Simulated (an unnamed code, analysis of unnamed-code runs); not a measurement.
# Migration in TiAl2O5 (Cmcm): V_O hop (2.9 Å), charge +2

How high is the barrier when O changes place in TiAl2O5 (Cmcm)? The case: V_O hop (2.9 Å), charge +2, in a cell of 64 host atoms with 1 O taken out.

Method: plane-wave PAW DFT, PBEsol; nudged elastic band between two relaxed defect structures at fixed charge in a uniform background, in the unnamed code.

Most raw output is cut from this account.

## Step 1: Set-up

The cell holds 63 atoms: 8 Ti, 16 Al and 39 O. Its edges and angles: a = 7.208 Å, b = 9.360 Å, c = 9.641 Å, α = 90.0°, β = 90.0°, γ = 90.0°. It derives from TiAl2O5 (space group Cmcm). Nearest the centre at fractional (0.500, 0.595, 0.816): Al37 at 1.30 Å, O55 at 1.46 Å, O48 at 2.30 Å, O16 at 2.30 Å, O62 at 2.32 Å, Al41 at 2.54 Å, Ti35 at 2.70 Å, Ti36 at 2.81 Å. The cell carries charge +2.

The cell's shortest repeat is 7.2 Å.

## Step 2: Relaxation of the start point, charge +2

The ends come first: from an unrelaxed start the top is counted from too high an energy, and the barrier comes out too low. Small random displacements break the symmetry of the ideal sites, so that the defect can distort if it gains by it. The charge of +2 is set by the electron count, and a uniform background keeps the cell neutral.

Contents of qp2.start/input.yaml:

```yaml
crystal:
  lattice:
    - [7.20768884, 0.0, 0.0]
    - [0.0, 9.36046466, 0.0]
    - [0.0, 0.0, 9.64149422]
  atoms:
    - { symbol: Ti, position: [0.0, 0.68488545, 0.25] }
    - { symbol: Ti, position: [0.25, 0.18488545, 0.25] }
    - { symbol: Ti, position: [0.0, 0.31511455, 0.75] }
    - { symbol: Ti, position: [0.25, 0.81511455, 0.75] }
    - { symbol: Al, position: [0.0, 0.6407625, 0.94385021] }
    - { symbol: Al, position: [0.25, 0.1407625, 0.94385021] }
    - { symbol: Al, position: [0.0, 0.3592375, 0.05614979] }
    - { symbol: Al, position: [0.25, 0.8592375, 0.05614979] }
[... 51 atom lines left out ...]
    - { symbol: O, position: [0.5, 0.5446787, 0.38239659] }
    - { symbol: O, position: [0.75, 0.0446787, 0.38239659] }
    - { symbol: O, position: [0.5, 0.4553213, 0.61760341] }
    - { symbol: O, position: [0.75, 0.9553213, 0.61760341] }
total_charge: 2
basis:
  ecutwfc: 420
  xc_grid: 2
hamiltonian:
  xc: pbesol
kpoints:
  mp_grid: { grid: [1, 1, 1] }
scf:
  occupations: { method: fixed }
  max_iter: 100
output:
  forces: true
relax:
  f_tol: 0.02
  max_steps: 70
  random_displacement: { amplitude: 0.03, seed: 6664 }
```

Run with:

```console
dft run input.yaml --threads 4 --pin off --max-ram 7536MiB --backend cpu --events-out ev --progress --plain --runs-dir out
```

Elapsed: 22 s, on 4 threads of Arm Neoverse V2, shared host; peak memory 0.78 GiB; 83 s of CPU time.

Step by step:

```csv
step,energy less that of the first step (eV),largest force component (eV/Å)
1,0.0000,3.9223
2,-2.0003,1.6854
3,-2.3916,1.1852
4,-2.8817,0.3354
5,-2.9052,0.0577
6,-2.9081,0.0238
7,-2.9084,0.0064
```

The atoms that moved most (Å, from the sites as typed, ahead of the random displacement, the mean shift of all atoms taken out):

```csv
atom,dx,dy,dz,length
O50,-0.130,0.021,0.180,0.223
O16,0.130,0.021,-0.180,0.223
O18,0.129,0.021,0.180,0.222
O48,-0.129,0.021,-0.179,0.222
Al37,0.000,-0.120,0.163,0.202
Al41,0.000,-0.120,-0.163,0.202
Ti36,0.118,0.088,0.000,0.147
Ti4,-0.118,0.088,0.000,0.147
```

Neighbours of O55 at the end:

```csv
atom,distance (Å)
Al37,1.795
Ti35,1.839
Al39,1.913
O53,2.448
O47,2.536
O62,2.595
O16,2.792
O48,2.792
O46,2.851
O14,2.851
```

This step gave:

- free energy: -50166.2369 eV
- largest move from the ideal geometry of this structure, a common shift of the far atoms taken out: 0.2255 Å

The relaxation gained 2.908 eV and ended with a largest force component of 0.0064 eV/Å.

## Step 3: Relaxation of the end point, charge +2

The end point is relaxed in the same cell and settings, so that the two energies compare.

Contents of qp2.end/input.yaml:

```yaml
crystal:
  lattice:
    - [7.20768884, 0.0, 0.0]
    - [0.0, 9.36046466, 0.0]
    - [0.0, 0.0, 9.64149422]
  atoms:
    - { symbol: Ti, position: [0.0, 0.68488545, 0.25] }
    - { symbol: Ti, position: [0.25, 0.18488545, 0.25] }
[... 1 atom line left out ...]
    - { symbol: Ti, position: [0.25, 0.81511455, 0.75] }
[... 11 atom lines left out ...]
    - { symbol: O, position: [0.25, 0.68764941, 0.93325666] }
[... 1 atom line left out ...]
    - { symbol: O, position: [0.25, 0.68764941, 0.56674334] }
[... 16 atom lines left out ...]
    - { symbol: Ti, position: [0.5, 0.31511455, 0.75] }
    - { symbol: Ti, position: [0.75, 0.81511455, 0.75] }
    - { symbol: Al, position: [0.5, 0.6407625, 0.94385021] }
[... 3 atom lines left out ...]
    - { symbol: Al, position: [0.5, 0.6407625, 0.55614979] }
[... 6 atom lines left out ...]
    - { symbol: O, position: [0.75, 0.68764941, 0.93325666] }
[... 1 atom line left out ...]
    - { symbol: O, position: [0.75, 0.68764941, 0.56674334] }
[... 2 atom lines left out ...]
    - { symbol: O, position: [0.5, 0.5446787, 0.11760341] }
[... 1 atom line left out ...]
    - { symbol: O, position: [0.5, 0.734773, 0.75] }
[... 6 atom lines left out ...]
    - { symbol: O, position: [0.5, 0.4553213, 0.61760341] }
    - { symbol: O, position: [0.75, 0.9553213, 0.61760341] }
total_charge: 2
basis:
  ecutwfc: 420
  xc_grid: 2
hamiltonian:
  xc: pbesol
kpoints:
  mp_grid: { grid: [1, 1, 1] }
scf:
  occupations: { method: fixed }
  max_iter: 100
output:
  forces: true
relax:
  f_tol: 0.02
  max_steps: 70
  random_displacement: { amplitude: 0.03, seed: 6664 }
```

The job ended after 19 s (4 threads; peak memory 0.77 GiB).

Step by step:

```csv
step,energy less that of the first step (eV),largest force component (eV/Å)
1,0.0000,4.3840
2,-2.6237,2.5661
3,-3.6667,0.4739
4,-3.6361,0.5963
5,-3.7489,0.0658
6,-3.7508,0.0123
```

Relaxation step 4 was tried and not accepted.

The atoms that moved most (Å, from the sites as typed, ahead of the random displacement, the mean shift of all atoms taken out):

```csv
atom,dx,dy,dz,length
Ti35,0.000,-0.242,-0.188,0.307
O47,0.000,0.276,-0.051,0.281
Al37,0.000,0.267,0.037,0.269
Al39,0.000,-0.056,0.245,0.251
O53,0.000,-0.013,-0.248,0.249
O62,0.000,-0.023,0.161,0.163
O49,0.000,-0.092,0.018,0.094
Al42,0.057,-0.055,-0.048,0.092
```

Neighbours of O55 at the end:

```csv
atom,distance (Å)
Ti4,1.958
Ti36,1.958
Al37,1.959
Al41,2.132
O48,2.518
O16,2.518
O18,2.586
O50,2.586
```

Numbers from this step:

```
free energy                                                                                       : -50168.0850 eV
largest move from the ideal geometry of this structure, a common shift of the far atoms taken out : 0.3049 Å
```

The relaxation gained 3.751 eV and ended with a largest force component of 0.012 eV/Å. The end lies 1.848 eV below the start.

## Step 4: Nudged elastic band, charge +2

5 movable images are laid between the ends on a pair-potential path, which keeps atoms from colliding in the first guess. Each image feels the true force across the path and a spring force along it. The highest image is set to climb to the top of the path.

This step: plane-wave PAW DFT, PBEsol; nudged elastic band between two relaxed defect structures at fixed charge in a uniform background.

Contents of qp2.neb/input.yaml:

```yaml
crystal:
  lattice:
    - [7.20768884, 0.0, 0.0]
    - [0.0, 9.36046466, 0.0]
    - [0.0, 0.0, 9.64149422]
  atoms:
    - { symbol: Ti, position: [0.00053235, 0.6817593, 0.2501332] }
    - { symbol: Ti, position: [0.24819078, 0.18640105, 0.25011217] }
    - { symbol: Ti, position: [0.0005321, 0.31248278, 0.75012499] }
    - { symbol: Ti, position: [0.23420805, 0.82451071, 0.75010837] }
    - { symbol: Al, position: [0.00057845, 0.63775046, 0.9422049] }
    - { symbol: Al, position: [0.25096819, 0.14446594, 0.94585682] }
    - { symbol: Al, position: [0.00054326, 0.35894551, 0.05529136] }
    - { symbol: Al, position: [0.25082448, 0.86286843, 0.05686494] }
    - { symbol: Al, position: [0.00050498, 0.63775671, 0.55807397] }
    - { symbol: Al, position: [0.25094869, 0.14447912, 0.55437897] }
    - { symbol: Al, position: [0.00053728, 0.35895012, 0.4449472] }
    - { symbol: Al, position: [0.25078251, 0.86286837, 0.44334624] }
    - { symbol: O, position: [0.00056233, 0.80604477, 0.05386089] }
    - { symbol: O, position: [0.24971501, 0.31240457, 0.06810055] }
    - { symbol: O, position: [0.00053599, 0.18840585, 0.93117176] }
    - { symbol: O, position: [0.2685174, 0.68983514, 0.91473593] }
    - { symbol: O, position: [0.00054049, 0.18841648, 0.56907102] }
    - { symbol: O, position: [0.26849923, 0.68985035, 0.5855069] }
    - { symbol: O, position: [0.00049143, 0.80604219, 0.44640409] }
    - { symbol: O, position: [0.24971749, 0.31243012, 0.43212633] }
    - { symbol: O, position: [0.00058971, 0.54531451, 0.11598087] }
    - { symbol: O, position: [0.24539236, 0.04472632, 0.1174302] }
    - { symbol: O, position: [0.00052956, 0.45664486, 0.88190543] }
    - { symbol: O, position: [0.25573341, 0.95825012, 0.88267791] }
    - { symbol: O, position: [0.00053138, 0.26308289, 0.25012363] }
    - { symbol: O, position: [0.24591848, 0.76203765, 0.25017931] }
    - { symbol: O, position: [0.00053388, 0.74357151, 0.75012055] }
    - { symbol: O, position: [0.2510773, 0.2395229, 0.7501314] }
    - { symbol: O, position: [0.00050156, 0.54532042, 0.38429528] }
    - { symbol: O, position: [0.24541564, 0.04473852, 0.38281333] }
    - { symbol: O, position: [0.00052386, 0.45664352, 0.61835483] }
    - { symbol: O, position: [0.25558105, 0.95826309, 0.61756066] }
    - { symbol: Ti, position: [0.5005222, 0.68859586, 0.25013884] }
    - { symbol: Ti, position: [0.75287656, 0.18638789, 0.25011698] }
    - { symbol: Ti, position: [0.50053459, 0.31383868, 0.75013326] }
    - { symbol: Ti, position: [0.7668639, 0.8245295, 0.75012947] }
    - { symbol: Al, position: [0.50053877, 0.62797648, 0.96092571] }
    - { symbol: Al, position: [0.7501314, 0.14447098, 0.94587791] }
    - { symbol: Al, position: [0.50053724, 0.35420233, 0.05838003] }
    - { symbol: Al, position: [0.75026928, 0.86283662, 0.05686765] }
    - { symbol: Al, position: [0.50051641, 0.62797497, 0.53934502] }
    - { symbol: Al, position: [0.7501214, 0.14449336, 0.55438075] }
    - { symbol: Al, position: [0.5005311, 0.35419497, 0.441883] }
    - { symbol: Al, position: [0.75024888, 0.86287311, 0.44337658] }
    - { symbol: O, position: [0.50051327, 0.80929428, 0.07219136] }
    - { symbol: O, position: [0.75136451, 0.31243889, 0.0681217] }
    - { symbol: O, position: [0.5005556, 0.18703846, 0.93458507] }
    - { symbol: O, position: [0.73258153, 0.68987677, 0.9148128] }
    - { symbol: O, position: [0.50052683, 0.18703281, 0.56566857] }
    - { symbol: O, position: [0.73252374, 0.68983523, 0.58554914] }
    - { symbol: O, position: [0.50053364, 0.80929917, 0.42809914] }
    - { symbol: O, position: [0.75135022, 0.31241595, 0.43212938] }
    - { symbol: O, position: [0.50045515, 0.53947164, 0.12430856] }
    - { symbol: O, position: [0.75566071, 0.04471448, 0.11743782] }
    - { symbol: O, position: [0.50055203, 0.45299999, 0.88472996] }
    - { symbol: O, position: [0.74543725, 0.95826889, 0.88268737] }
    - { symbol: O, position: [0.50054045, 0.25676378, 0.25010599] }
    - { symbol: O, position: [0.75513059, 0.76199977, 0.25011303] }
    - { symbol: O, position: [0.74999523, 0.23952872, 0.75010526] }
    - { symbol: O, position: [0.50053793, 0.5394644, 0.37596193] }
    - { symbol: O, position: [0.75565954, 0.04472999, 0.38282726] }
    - { symbol: O, position: [0.50050735, 0.45298432, 0.61553201] }
    - { symbol: O, position: [0.74542218, 0.95827223, 0.61757741] }
total_charge: 2
basis:
  ecutwfc: 420
  xc_grid: 2
hamiltonian:
  xc: pbesol
kpoints:
  mp_grid: { grid: [1, 1, 1] }
scf:
  occupations: { method: fixed }
  max_iter: 100
output:
  forces: true
neb:
  images: 5
  f_tol: 0.05
  climbing: true
  initial_path: idpp
  max_iterations: 45
  order_check: false
  final_atoms:
    - { symbol: Ti, position: [0.00039322, 0.68534799, 0.25009102] }
    - { symbol: Ti, position: [0.24575975, 0.18529609, 0.25229589] }
[... 1 atom line left out ...]
    - { symbol: Ti, position: [0.24886653, 0.81777931, 0.7498708] }
[... 11 atom lines left out ...]
    - { symbol: O, position: [0.25029685, 0.69162751, 0.93203149] }
[... 1 atom line left out ...]
    - { symbol: O, position: [0.25269141, 0.68694333, 0.56851761] }
[... 16 atom lines left out ...]
    - { symbol: Ti, position: [0.50039497, 0.29076517, 0.7305138] }
    - { symbol: Ti, position: [0.75201349, 0.81777374, 0.74991616] }
    - { symbol: Al, position: [0.50041559, 0.67075672, 0.94775102] }
[... 3 atom lines left out ...]
    - { symbol: Al, position: [0.50043871, 0.63916903, 0.55699059] }
[... 6 atom lines left out ...]
    - { symbol: O, position: [0.75054748, 0.69168995, 0.93205579] }
[... 1 atom line left out ...]
    - { symbol: O, position: [0.74817971, 0.68694911, 0.56851106] }
[... 2 atom lines left out ...]
    - { symbol: O, position: [0.50045302, 0.54475917, 0.09189761] }
[... 1 atom line left out ...]
    - { symbol: O, position: [0.50043399, 0.73915337, 0.7557134] }
[... 6 atom lines left out ...]
    - { symbol: O, position: [0.50045133, 0.45437444, 0.63438021] }
    - { symbol: O, position: [0.74940518, 0.95492926, 0.61533112] }
```

It took 3.7 min on 4 threads; peak memory 2.4 GiB; 9.9 min of CPU time.

Images along the path:

```csv
image,path (Å),energy (eV),"O55: x, y, z (Å)"
0,0.000,0.0000,"3.608, 4.240, 8.530"
1,0.601,0.4592,"3.606, 4.517, 8.213"
2,1.202,1.2281,"3.604, 4.887, 7.851"
3,1.804,2.0784,"3.604, 5.357, 7.591"
4,2.427,0.7850,"3.603, 5.889, 7.429"
5,3.050,-1.1844,"3.605, 6.448, 7.335"
6,3.673,-1.8481,"3.607, 6.919, 7.286"
```

Numbers from this step:

```yaml
free_energy: -50164.1586 eV
barrier_forward: 2.078 eV
barrier_backward: 3.926 eV
end_less_start: -1.848 eV
hop_length: 2.953 Å
```

Track of the atom that was set to move:

```csv
image,x (Å),y (Å),z (Å),nearest neighbour,distance (Å)
0,3.608,4.24,8.53,Al,1.795
1,3.606,4.517,8.213,Al,1.76
2,3.604,4.887,7.851,Al,1.75
3,3.604,5.357,7.591,Al,1.744
4,3.603,5.889,7.429,Al,1.769
5,3.605,6.448,7.335,Al,1.854
6,3.607,6.919,7.286,Ti,1.958
```

The band met its tolerance of 0.05 eV/Å after 8 iterations, with image 3 on top (the start counts as 0). O55, which moves farthest between the ends, has 2 Al at 1.80 to 1.91 Å and 1 Ti at 1.84 Å nearest at the start and 1 Al at 1.74 Å at the top.

## Step 5: Summary of results

```json
{
 "barrier forward": "2.08 eV",
 "barrier backward": "3.93 eV",
 "end less start": "-1.85 eV",
 "hop length": "2.95 Å",
 "band iterations, as the log counts them": "8"
}
```

What this shows: The top of the band lies 2.08 eV above the start and 3.93 eV above the end. The ends differ by 1.85 eV, so they aren't like places or like states; the smaller barrier is only the way out of the higher one. With an assumed prefactor of 1e13 per second it gives one hop a second along this one path at about 810 K; whether such hops link up through the crystal wasn't checked. The order of the top as a saddle was not checked for all atoms, so a bent path could be lower. No image-charge correction is applied; it largely cancels along a path if the charge stays localised alike. Keep in mind: sampling at the zone centre alone can move energies of charged and open-shell states by tenths of an eV or more in cells of this size; periodic copies of the defect are only 7.2 Å apart.

[Logs are printed without paths, hosts, clocks, repeated set-up lines and the standing remarks that a program may print on its own settings, such as how far it seeks lower states.]

[Hosts, paths, dates, database ids (printed as entryN), source tags and the programs' standing remarks are cut or masked in the printed files.]
